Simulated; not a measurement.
**Collinear magnetic orders of GdSn3**

Wanted: the moments of GdSn3 and the energy of each order that was tried.

Program: an electronic-structure code. Level of theory: PBEsol with U = 6 eV on Gd f; plane-wave spin-polarised DFT, collinear, default PAW files, self-consistent single point. Results are calculated unless marked as measured.

In doubt: couplings from runs with rigid moments are approximate, which bears on exchange couplings and what follows from them.

## (1) The structure

The structure is cubic, space group Pm-3m (No. 221). Conventional cell: a = 4.670 Å, b = 4.670 Å, c = 4.670 Å, α = 90.00°, β = 90.00°, γ = 90.00°. Gd has 12 Sn at 3.30 Å nearest. Sn has 4 Gd at 3.30 Å and 8 Sn at 3.30 Å nearest. Farther neighbours are not listed.

## (2) Start 1: ferro +

The first start has every moment pointing the same way.

The input, input.yaml:

```yaml
crystal:
  lattice:
    - [4.67, 0.0, 0.0]
    - [0.0, 4.67, 0.0]
    - [0.0, 0.0, 4.67]
  atoms:
    - { symbol: Gd, position: [0.0, 0.0, 0.0], spin: 7.0 }
    - { symbol: Sn, position: [0.0, 0.5, 0.5] }
    - { symbol: Sn, position: [0.5, 0.0, 0.5] }
    - { symbol: Sn, position: [0.5, 0.5, 0.0] }
magnetization:
  spin_polarized: true
kpoints:
  mp_grid: { grid: [8, 8, 8] }
hamiltonian:
  xc: pbesol
  hubbard:
    sites: [{ species: Gd, l: f, u_eff: 6.0 }]
    projectors: ortho-atomic
scf:
  occupations: { method: fermi_dirac, width: 0.1 }
  lower_state_search: "off"
checkpoint:
  write: ground.run
  compress: false
  write_wavefunctions: false
  write_every: 100000
```

Launch:

```bash
> dft run input.yaml --threads 4 --pin off --max-ram 8192MiB --backend cpu --events-out ev --progress --plain --runs-dir out
```

Numbers of over 12 decimals in the logs are rounded to 6 here.

The program printed:

```text
Engine: dft, aarch64-unknown-linux-gnu
Pseudopotentials: kind: paw
Pseudopotential: Gd, paw, valence charge 18, recommended cutoff 420 eV (normal), Gd.paw
Pseudopotential: Sn, paw, valence charge 14, recommended cutoff 420 eV (normal), Sn.paw
Functional definition: PBEsol
  exchange = pbesol_x
  correlation = pbesol_c
Crystal: 4 atoms, lattice volume = 101.848 Å³
Basis set: ecut = 420 eV, 1935 PW (Γ)
Bands: 41, of which v1, the nominal top of the filled ones, is band 30 counted from 1 (29 counted from 0)
Symmetry: 48 space group operations
Space group: Pm-3m (ITA 221), of the structure as read, at distance tolerance 4.7e-5 Å
Magnetic group: BNS 221.92 (UNI 1594), of the structure as read, at distance tolerance 4.7e-5 Å
k-points: 35 of 512
Non-local potential: Gd, projectors of the file, l = 0: 3, l = 1: 2, l = 2: 2, l = 3: 3
Non-local potential: Sn, projectors of the file, l = 0: 2, l = 1: 2, l = 2: 2, l = 3: 2
PAW form: soft (Blöchl's): semilocal exchange-correlation on the pseudo side does not see the compensation charge
PAW frozen core: Gd, regenerated for the run's functional, and the local potential with it (the file was generated under x = pbe(κ = 0.804, μ = 0.219515), c = pbe(β = 0.066725))
PAW frozen core: Sn, regenerated for the run's functional, and the local potential with it (the file was generated under x = pbe(κ = 0.804, μ = 0.219515), c = pbe(β = 0.066725))
PAW one-centre angular grid: Gd, 590 points (default); XC on 64 Gauss nodes
PAW one-centre angular grid: Sn, 590 points (default); XC on 64 Gauss nodes
Initial density: superposition of atomic densities (chi_scale 0.1, normalization cell, long waves kept (reshape's long-wave potential 0.00 eV rms))
Starting moments: Σ|m| = 7 μB on 1 of 4 sites
Initial wavefunctions: pseudopotential atomic-orbital guess
Functional: x = pbesol(κ = 0.804, μ = 0.123457), c = pbesol(β = 0.046)
SCF iter   1: F=—  HF=-27077.177965 eV  |F-HF|=—  |Δ(HF+E_count)|=         —  Δρ=1.66e-1 (↑1.40e-1 ↓1.66e-1)  dr2=3.03e0  dr2_m=2.16e1  M=7.631 μB ∫|m|=7.788 μB  β_m=1.00  ethr=3.10e-3  ⟨swp⟩=7.5  Hψ=11794  notcnv=0
preconditioner: auto → Kerker (q_TF=auto, 2.498 Å⁻¹)  [metal: Δε(μ)=0.022 eV  Ē_g=16.715 eV  σ=0.100 eV  W_gap=0.05  n_scr=26 (ndim 8)  ℏωp=28.0 eV  f_vac=0.000  D(μ)=1.90/eV (n_scr^D=6)]
spin=Collinear: Kerker preconditioning applied to the charge; magnetization (m = ρ↑ − ρ↓) channel mixes plain (no charge-response kernel on spin).
SCF iter   2: F=—  HF=-27072.997912 eV  |F-HF|=—  |Δ(HF+E_count)|=    4.18e0  Δρ=2.25e-2 (↑1.16e-2 ↓2.25e-2)  dr2=1.59e0  dr2_m=9.58e-2  M=7.338 μB ∫|m|=7.496 μB  β_m=0.30  ethr=3.10e-3  ⟨swp⟩=2.0  Hψ=6286  notcnv=0  defer=17
SCF iter   3: F=—  HF=-27076.413900 eV  |F-HF|=—  |Δ(HF+E_count)|=    3.42e0  Δρ=1.21e-2 (↑1.21e-2 ↓1.12e-2)  dr2=7.63e-2  dr2_m=1.13e-1  M=7.240 μB ∫|m|=7.383 μB  β_m=0.30  ethr=2.65e-3  ⟨swp⟩=3.1  Hψ=5937  notcnv=0  defer=17
SCF iter   4: F=—  HF=-27077.877625 eV  |F-HF|=—  |Δ(HF+E_count)|=    1.46e0  Δρ=8.98e-3 (↑8.98e-3 ↓7.14e-3)  dr2=1.85e-2  dr2_m=5.75e-2  M=7.211 μB ∫|m|=7.346 μB  β_m=0.30  ethr=1.27e-4  ⟨swp⟩=2.5  Hψ=6469  notcnv=0  defer=12
SCF iter   5: F=—  HF=-27078.561522 eV  |F-HF|=—  |Δ(HF+E_count)|=   6.84e-1  Δρ=5.94e-3 (↑5.94e-3 ↓4.56e-3)  dr2=6.49e-3  dr2_m=2.48e-2  M=7.198 μB ∫|m|=7.328 μB  β_m=0.30  ethr=3.09e-5  ⟨swp⟩=2.2  Hψ=5336  notcnv=0  defer=12
SCF iter   6: F=—  HF=-27078.898453 eV  |F-HF|=—  |Δ(HF+E_count)|=   3.37e-1  Δρ=3.98e-3 (↑3.98e-3 ↓3.07e-3)  dr2=1.28e-3  dr2_m=1.13e-2  M=7.188 μB ∫|m|=7.315 μB  β_m=0.30  ethr=1.08e-5  ⟨swp⟩=2.2  Hψ=5348  notcnv=0  defer=10
SCF iter   7: F=—  HF=-27079.064712 eV  |F-HF|=—  |Δ(HF+E_count)|=   1.66e-1  Δρ=2.42e-3 (↑2.42e-3 ↓2.21e-3)  dr2=1.65e-4  dr2_m=4.96e-3  M=7.180 μB ∫|m|=7.304 μB  β_m=0.30  ethr=2.13e-6  ⟨swp⟩=2.1  Hψ=5553  notcnv=0  defer=10
SCF iter   8: F=—  HF=-27079.147589 eV  |F-HF|=—  |Δ(HF+E_count)|=   8.29e-2  Δρ=1.54e-3 (↑1.54e-3 ↓1.54e-3)  dr2=5.16e-5  dr2_m=2.20e-3  M=7.174 μB ∫|m|=7.295 μB  β_m=0.30  ethr=2.75e-7  ⟨swp⟩=2.2  Hψ=5401  notcnv=0  defer=10
Mixer restart at iter 8: flushing history
spin-set hold released at iteration 8 (site moments contracting): the magnetisation degrees of freedom join the quasi-Newton model from the next iteration; the mixer history was flushed
SCF iter   9: F=—  HF=-27079.188992 eV  |F-HF|=—  |Δ(HF+E_count)|=   4.14e-2  Δρ=1.08e-3 (↑1.08e-3 ↓1.03e-3)  dr2=4.26e-5  dr2_m=1.02e-3  M=7.169 μB ∫|m|=7.288 μB  β_m=0.65  ethr=8.59e-8  ⟨swp⟩=2.4  Hψ=5411  notcnv=0  defer=10
SCF iter  10: F=—  HF=-27079.230500 eV  |F-HF|=—  |Δ(HF+E_count)|=   4.15e-2  Δρ=3.48e-4 (↑3.48e-4 ↓9.35e-5)  dr2=1.05e-4  dr2_m=4.28e-5  M=7.155 μB ∫|m|=7.268 μB  β_m=0.66  ethr=7.10e-8  ⟨swp⟩=3.2  Hψ=7036  notcnv=0  defer=10
SCF iter  11: F=—  HF=-27079.230481 eV  |F-HF|=—  |Δ(HF+E_count)|=   1.87e-5  Δρ=6.77e-5 (↑6.77e-5 ↓5.83e-5)  dr2=5.30e-6  dr2_m=3.15e-6  M=7.155 μB ∫|m|=7.267 μB  β_m=0.69  ethr=7.10e-8  ⟨swp⟩=2.1  Hψ=5009  notcnv=0  defer=10
SCF iter  12: F=—  HF=-27079.230480 eV  |F-HF|=—  |Δ(HF+E_count)|=   7.16e-7  Δρ=5.54e-5 (↑5.54e-5 ↓1.81e-5)  dr2=5.55e-6  dr2_m=8.14e-7  M=7.154 μB ∫|m|=7.266 μB  β_m=0.72  ethr=8.84e-9  ⟨swp⟩=2.0  Hψ=5002  notcnv=0  defer=10
SCF iter  13: F=—  HF=-27079.230480 eV  |F-HF|=—  |Δ(HF+E_count)|=   6.45e-7  Δρ=2.12e-5 (↑2.12e-5 ↓7.86e-6)  dr2=9.23e-7  dr2_m=1.27e-7  M=7.154 μB ∫|m|=7.265 μB  β_m=0.86  ethr=8.84e-9  ⟨swp⟩=2.0  Hψ=4310  notcnv=0  defer=10
iter 14 met the thresholds in force, and the SCF goes on: an eigenvalue changes by 1.05 meV, over its tolerance of 0.50 meV (output.eigenvalues, Limitations)
SCF iter  14: F=-27079.230480 eV  HF=-27079.230480 eV  |F-HF|=2.85e-8  |Δ(HF+E_count)|=   1.47e-7  Δρ=3.98e-6 (↑3.98e-6 ↓2.22e-6)  dr2=3.80e-8  dr2_m=5.25e-9  M=7.154 μB ∫|m|=7.265 μB  β_m=0.93  ethr=1.67e-10  ⟨swp⟩=1.5  Hψ=8249  notcnv=0
SCF iter  15: F=-27079.230480 eV  HF=-27079.230480 eV  |F-HF|=6.95e-10  |Δ(HF+E_count)|=   6.17e-9  Δρ=6.06e-7 (↑6.06e-7 ↓4.77e-7)  dr2=1.89e-9  dr2_m=4.05e-11  M=7.154 μB ∫|m|=7.265 μB  ethr=6.33e-11  ⟨swp⟩=1.0  Hψ=8147  notcnv=0
SCF 1 converged in 15 iterations: F = -27079.230480 eV  dr2 = 1.89e-9
  greatest PAW one-centre occupation: 0.998 electrons in one spin orbital (limit 2), on the Gd atom at site 0 (counted from 0), in its partial waves of l = 0
SCF converged after 15 iterations
an eigenvalue changed by more than its tolerance at an iteration that met the thresholds in force, so the SCF went on 1 time: the last check found none over its tolerance
Magnetization: 7.1538 μB (33.5769 up, 26.4231 down)
Absolute magnetization: 7.2653 μB (∫|ρ↑−ρ↓|, with the PAW one-centre terms)
Spin contamination: 0.0668 ħ² per cell (⟨S²⟩ above its minimum at these occupations)
Per-site moments (μB) at R_I (Å): [(7.117253, 1.362153), (-0.011515, 1.362153), (-0.011515, 1.362153), (-0.011515, 1.362153)]
Free energy (F): -27079.230480 eV
Harris-Foulkes:  -27079.230480 eV  (|F-HF|=6.95e-10)
Internal energy: -27079.162479 eV  (E = F + TS)
E sigma→0 (E₀):  -27079.196479 eV
Entropy (-TS):   -0.068001 eV (-17.000 meV/atom)
Fermi energy:    13.114773 eV
--- Per-component energies (eV) ---
  E_band       = -205.610193
  E_kinetic    = 969.373038
  E_local      = -4224.636603  (includes V_loc(G=0)·N_el)
  E_nonlocal   = 196.182459
  E_hartree    = 2294.236322
  E_xc         = -1372.847744
  E_vxc        = -547.670257  (∫ρ·V_xc dr)
  E_hubbard    = 0.115220  (on-site DFT+U / exact-exchange correction)
  E_vhub       = -20.845229  (the Hubbard potential's part of the band-sum identity)
  E_paw        = -18539.678452  (= ΣΔE_a)
  E_vpaw       = -1166.486720  (= ΣTr[D̂ρ^β])
  E_aug_tail   = -0.000001  (compensation charges beyond the density's cutoff)
  E_ewald      = -6403.422407
  E_core_change = 1.515690  (= ΣΔE_core)
  E_smearing   = -0.068001  (= −TS)
  E_closure    = 0.000000  (closes the sum)
  Σ components = -27079.230480   (vs F -27079.230480, Δ=0.00e0)
Occupation matrices written to <dir>
```

The job ended after 7.8 s (4 threads of Arm Neoverse V1, shared host; peak memory 0.6 GiB; 30 s of CPU time).

Site moment by atom:

```csv
atom,site moment (μB)
Gd1,7.12
Sn2,-0.01
Sn3,-0.01
Sn4,-0.01
```

The run ends ferromagnetic, with moments up to 7.12 μB.

## (3) Run 2 (antiferro q=(1/2,1/2,1/2) +−)

Wavevectors q are in fractions of the reciprocal vectors of the first cell as typed.

Opposed moments come next; the k mesh has the same density, so that energies compare.

The cell is doubled to 8 atoms to hold this order.

input.yaml, the sections that differ from step 2:

```yaml
crystal:
  lattice:
    - [9.34, 0.0, 0.0]
    - [4.67, 4.67, 0.0]
    - [4.67, 0.0, 4.67]
  atoms:
    - { symbol: Gd, position: [0.0, 0.0, 0.0], spin: 7.0 }
    - { symbol: Gd, position: [0.5, 0.0, 0.0], spin: -7.0 }
    - { symbol: Sn, position: [0.5, 0.5, 0.5] }
    - { symbol: Sn, position: [0.0, 0.5, 0.5] }
    - { symbol: Sn, position: [0.0, 0.0, 0.5] }
    - { symbol: Sn, position: [0.5, 0.0, 0.5] }
    - { symbol: Sn, position: [0.0, 0.5, 0.0] }
    - { symbol: Sn, position: [0.5, 0.5, 0.0] }
kpoints:
  mp_grid: { grid: [4, 8, 8] }
# magnetization, hamiltonian, scf, checkpoint: as in step 2
```

The program printed:

```text
[...]
Crystal: 8 atoms, lattice volume = 203.695 Å³
Basis set: ecut = 420 eV, 3943 PW (Γ)
Bands: 81, of which v1, the nominal top of the filled ones, is band 60 counted from 1 (59 counted from 0)
Symmetry: 48 space group operations
[...]
k-points: 19 of 256
[...]
Starting moments: Σ|m| = 14 μB on 2 of 8 sites
Starting magnetic order: antiferromagnet; a translation exchanges its spin sublattices: spin-degenerate at every k-point
[...]
SCF iter   1: F=—  HF=-54154.485474 eV  |F-HF|=—  |Δ(HF+E_count)|=         —  Δρ=1.53e-1 (↑1.53e-1 ↓1.53e-1)  dr2=6.15e0  dr2_m=4.31e1  M=0.000 μB ∫|m|=15.751 μB  β_m=1.00  ethr=3.10e-3  ⟨swp⟩=6.5  Hψ=6233  notcnv=0  defer=2
[...]
SCF iter  14: F=-54158.472336 eV  HF=-54158.472336 eV  |F-HF|=3.60e-8  |Δ(HF+E_count)|=   3.11e-7  Δρ=3.82e-6 (↑3.82e-6 ↓3.82e-6)  dr2=8.55e-8  dr2_m=1.78e-8  M=0.000 μB ∫|m|=14.615 μB  ethr=8.33e-11  ⟨swp⟩=2.1  Hψ=4668  notcnv=0
SCF 1 converged in 14 iterations: F = -54158.472336 eV  dr2 = 8.55e-8
[...]
SCF converged after 14 iterations
Magnetization: 0.0000 μB (60.0000 up, 60.0000 down)
Absolute magnetization: 14.6153 μB (∫|ρ↑−ρ↓|, with the PAW one-centre terms)
[...]
Per-site moments (μB) at R_I (Å): [(7.140596, 1.362153), (-7.140596, 1.362153), (4.973052544113699e-16, 1.362153), (-4.973052544113699e-16, 1.362153), (7.700985455839878e-16, 1.362153), (-7.700985455839878e-16, 1.362153), (7.689426113375116e-16, 1.362153), (-7.689426113375116e-16, 1.362153)]
Free energy (F): -54158.472336 eV
[...]
Internal energy: -54158.333191 eV  (E = F + TS)
E sigma→0 (E₀):  -54158.402763 eV
Entropy (-TS):   -0.139146 eV (-17.393 meV/atom)
Fermi energy:    13.114879 eV
[...]
Occupation matrices written to <dir>
```

Elapsed: 9.4 s, on 4 threads; peak memory 1.1 GiB.

Site moment by atom:

```csv
atom,site moment (μB)
Gd1,7.14
Gd2,-7.14
Sn3,0.00
Sn4,0.00
Sn5,0.00
Sn6,0.00
Sn7,0.00
Sn8,0.00
```

The run ends antiferromagnetic, with moments up to 7.14 μB, 1.42 meV an atom below the first run in free energy.

## (4) Run 3 (antiferro q=(0,0,1/2) +−)

A self-consistent run from these starting moments shows which magnetic state they lead to.

This order needs a doubled cell of 8 atoms.

This run holds the same structure in another cell (a 9.340 → 4.670 Å, b 6.604 → 4.670 Å, c 6.604 → 9.340 Å, α 60.0 → 90.0°, β 45.0 → 90.0°, γ 45.0 → 90.0°).

input.yaml, the sections that differ from step 3:

```yaml
crystal:
  lattice:
    - [4.67, 0.0, 0.0]
    - [0.0, 4.67, 0.0]
    - [0.0, 0.0, 9.34]
  atoms:
    - { symbol: Gd, position: [0.0, 0.0, 0.0], spin: 7.0 }
    - { symbol: Gd, position: [0.0, 0.0, 0.5], spin: -7.0 }
    - { symbol: Sn, position: [0.0, 0.5, 0.25] }
    - { symbol: Sn, position: [0.0, 0.5, 0.75] }
    - { symbol: Sn, position: [0.5, 0.0, 0.25] }
    - { symbol: Sn, position: [0.5, 0.0, 0.75] }
    - { symbol: Sn, position: [0.5, 0.5, 0.0] }
    - { symbol: Sn, position: [0.5, 0.5, 0.5] }
kpoints:
  mp_grid: { grid: [8, 8, 4] }
# magnetization, hamiltonian, scf, checkpoint: as in step 3
```

The program printed:

```text
[...]
Crystal: 8 atoms, lattice volume = 203.695 Å³
Basis set: ecut = 420 eV, 3919 PW (Γ)
Bands: 81, of which v1, the nominal top of the filled ones, is band 60 counted from 1 (59 counted from 0)
Symmetry: 16 space group operations
[...]
k-points: 45 of 256
[...]
Starting moments: Σ|m| = 14 μB on 2 of 8 sites
[...]
Free energy (F): -54158.486993 eV
[...]
Internal energy: -54158.350453 eV  (E = F + TS)
E sigma→0 (E₀):  -54158.418723 eV
Entropy (-TS):   -0.136541 eV (-17.068 meV/atom)
Fermi energy:    13.115941 eV
[...]
Occupation matrices written to <dir>
[key lines of the parts left out:]
SCF converged after 15 iterations
Magnetization: 0.0000 μB (60.0000 up, 60.0000 down)
```

The job ended after 17 s (4 threads; peak memory 1.5 GiB).

Site moment by atom:

```csv
atom,site moment (μB)
Gd1,7.16
Gd2,-7.16
Sn3,0.00
Sn4,0.00
Sn5,0.00
Sn6,0.00
Sn7,-0.01
Sn8,0.01
```

The run ends antiferromagnetic, with moments up to 7.16 μB, 3.25 meV an atom below the first run in free energy.

## (5) Order 4, typed as antiferro q=(0,1/2,1/2) +−

A self-consistent run from these starting moments shows which magnetic state they lead to.

This order needs a doubled cell of 8 atoms.

This run holds the same structure in another cell (b 4.670 → 9.340 Å, c 9.340 → 6.604 Å, α 90.0 → 45.0°).

input.yaml, the sections that differ from step 4:

```yaml
crystal:
  lattice:
    - [4.67, 0.0, 0.0]
    - [0.0, 9.34, 0.0]
    - [0.0, 4.67, 4.67]
  atoms:
    - { symbol: Gd, position: [0.0, 0.0, 0.0], spin: 7.0 }
    - { symbol: Gd, position: [0.0, 0.5, 0.0], spin: -7.0 }
    - { symbol: Sn, position: [0.0, 0.0, 0.5] }
    - { symbol: Sn, position: [0.0, 0.5, 0.5] }
    - { symbol: Sn, position: [0.5, 0.75, 0.5] }
    - { symbol: Sn, position: [0.5, 0.25, 0.5] }
    - { symbol: Sn, position: [0.5, 0.25, 0.0] }
    - { symbol: Sn, position: [0.5, 0.75, 0.0] }
kpoints:
  mp_grid: { grid: [8, 4, 8] }
# magnetization, hamiltonian, scf, checkpoint: as in step 4
```

The program printed:

```text
[...]
Crystal: 8 atoms, lattice volume = 203.695 Å³
Basis set: ecut = 420 eV, 3935 PW (Γ)
Bands: 81, of which v1, the nominal top of the filled ones, is band 60 counted from 1 (59 counted from 0)
Symmetry: 16 space group operations
[...]
k-points: 45 of 256
[...]
Starting moments: Σ|m| = 14 μB on 2 of 8 sites
[...]
Free energy (F): -54158.478431 eV
[...]
Internal energy: -54158.339399 eV  (E = F + TS)
E sigma→0 (E₀):  -54158.408915 eV
Entropy (-TS):   -0.139031 eV (-17.379 meV/atom)
Fermi energy:    13.112383 eV
[...]
Occupation matrices written to <dir>
[key lines of the parts left out:]
SCF converged after 15 iterations
Magnetization: 0.0000 μB (60.0000 up, 60.0000 down)
```

The job ended after 25 s (4 threads; peak memory 1.6 GiB; 1.7 min of CPU time).

The run ends antiferromagnetic, with moments up to 7.15 μB, 2.18 meV an atom below the first run in free energy.

## (6) Ranking

Lowest of the starts tried; no proof of the ground state. Ranking, by row:

```csv
typed order,final state,order kept,energy over the lowest (meV an atom),energy (meV a magnetic atom),largest moment (μB),net moment (μB a cell),atoms
"antiferro q=(0,0,1/2) +-",antiferromagnetic,yes,0,0,7.162,0,8
"antiferro q=(0,1/2,1/2) +-",antiferromagnetic,yes,1.07,4.281,7.148,0,8
"antiferro q=(1/2,1/2,1/2) +-",antiferromagnetic,yes,1.832,7.329,7.141,0,8
ferro +,ferromagnetic,yes,3.254,13.02,7.117,7.154,4
```

## (7) Against a Heisenberg model

Couplings from a run on the lowest state (rigid moments), the nearest shells, then any above a tenth of the largest J:

```csv
pair,distance (Å),mean J (meV),range within the shell (meV)
Gd–Gd,4.67,-0.0854,0.059
Gd–Gd,6.60,-0.530,0.037
Gd–Gd,8.09,-0.302,0
Gd–Gd,9.34,-0.0356,0.0058
```

With E = −Σ J e·e over ordered pairs, summed pair by pair out to 10.44 Å, the orders cost (meV a magnetic atom):

```csv
typed order,self-consistent,from the couplings
"antiferro q=(0,0,1/2) +-",0.0,0.0
"antiferro q=(0,1/2,1/2) +-",4.3,4.5
"antiferro q=(1/2,1/2,1/2) +-",7.3,7.5
ferro +,13.0,14.3
```

## (8) Results

```
lowest state found                : antiferromagnetic (typed antiferro q=(0,0,1/2) +−)
largest site moment in that state : 7.16 μB
net moment a cell in that state   : 0 μB
next state                        : antiferromagnetic, 4.28 meV a magnetic atom higher
```

**Reading.** Of the runs that finished, the antiferromagnetic state from the start «antiferro q=(0,0,1/2) +−» lies lowest, with moments up to 7.16 μB, 4.3 meV a magnetic atom below the next, another antiferromagnetic state. The moments on Gd change by no more than 1 % between the orders, so they keep their size. A coupling run on the lowest state with moments reads a negative rotation (-1.3 meV a cell at q = (0.00, 0.12, 0.00) of its cell, a point of a coarse mesh), so another order, collinear or not, may lie lower; for orders in the ranking the self-consistent energies outweigh this reading. The couplings rank the orders as the self-consistent runs do; the largest miss is 1.30 meV, on an order at 13.0 meV.

To bear in mind: Only free energies at a smearing of 0.1 eV are compared; with states at the Fermi level the differences shift at zero width. Only 4 distinct end states were reached, which is no proof of the ground state: further patterns and wavevectors are not in the ranking. The cell is a database entry; whether it is the phase that this substance takes at low temperature was not checked, so the results belong to this structure alone. The program's own search for lower states was off in the run that this rests on. The 4f shell is half filled, so it carries no orbital moment to first order.

[Logs and program files are shortened in this print: banners, set-up blocks, solver, clock and traceback lines can be left out without a mark of their own.]

[Logs are printed without paths, hosts, clocks, repeated set-up lines and the standing remarks that a program may print on its own settings, such as how far it seeks lower states.]

[Hosts, paths, dates, database ids (printed as entryN), source tags and the programs' standing remarks are cut or masked in the printed files.]

[Where a cell is said to come from a database of computed structures, the database is the Materials Project.]
